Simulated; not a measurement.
Below: the resistivity against temperature of LaPb3 (Pm-3m), space group Pm-3m.

Computed with an electronic-structure code: DFT PBEsol, scalar-relativistic, plane waves, PAW; PAW set soft_1. Settings: cutoff 420 eV, 12×12×12 k-mesh, Methfessel-Paxton occupations, smearing width 0.2 eV, 16×16×16 scattering mesh, 3×3×3 q-mesh, PAW set soft 1. No spin–orbit coupling, which matters for Pb.

Phonon-limited, linearised Boltzmann equation on a 16x16x16 mesh. The resistivity, along x by temperature:

| temperature (K) | resistivity, along x (μΩ cm) |
| --- | --- |
| 20 | 0.255 |
| 50 | 2.22 |
| 80 | 4.34 |
| 100 | 5.70 |
| 150 | 9.00 |
| 200 | 12.3 |
| 273 | 17.1 |
| 300 | 18.9 |
| 400 | 25.5 |
| 500 | 32.2 |
| 600 | 38.9 |
| 800 | 52.4 |

Question: Read off the main features.

Above the Debye range the phonon population grows as T, and so does the scattering: the resistivity is close to linear in T. The resistivity, along x is 18.9 μΩ cm at 300 K, going as T^1.0 above 200 K.

Cost of the run (DFPT phonons and electron-phonon coupling, PBEsol, LaPb3, 4 atoms, k-mesh 12×12×12, cutoff 420 eV, q-mesh 3×3×3, dense mesh 16×16×16): 58 s of wall time on 1 × NVIDIA GB200 (shared by up to 2 runs) with 16 threads of Arm Neoverse V2, shared host.

[Hosts, paths, dates, database ids (printed as entryN), source tags and the programs' standing remarks are cut or masked in the printed files.]
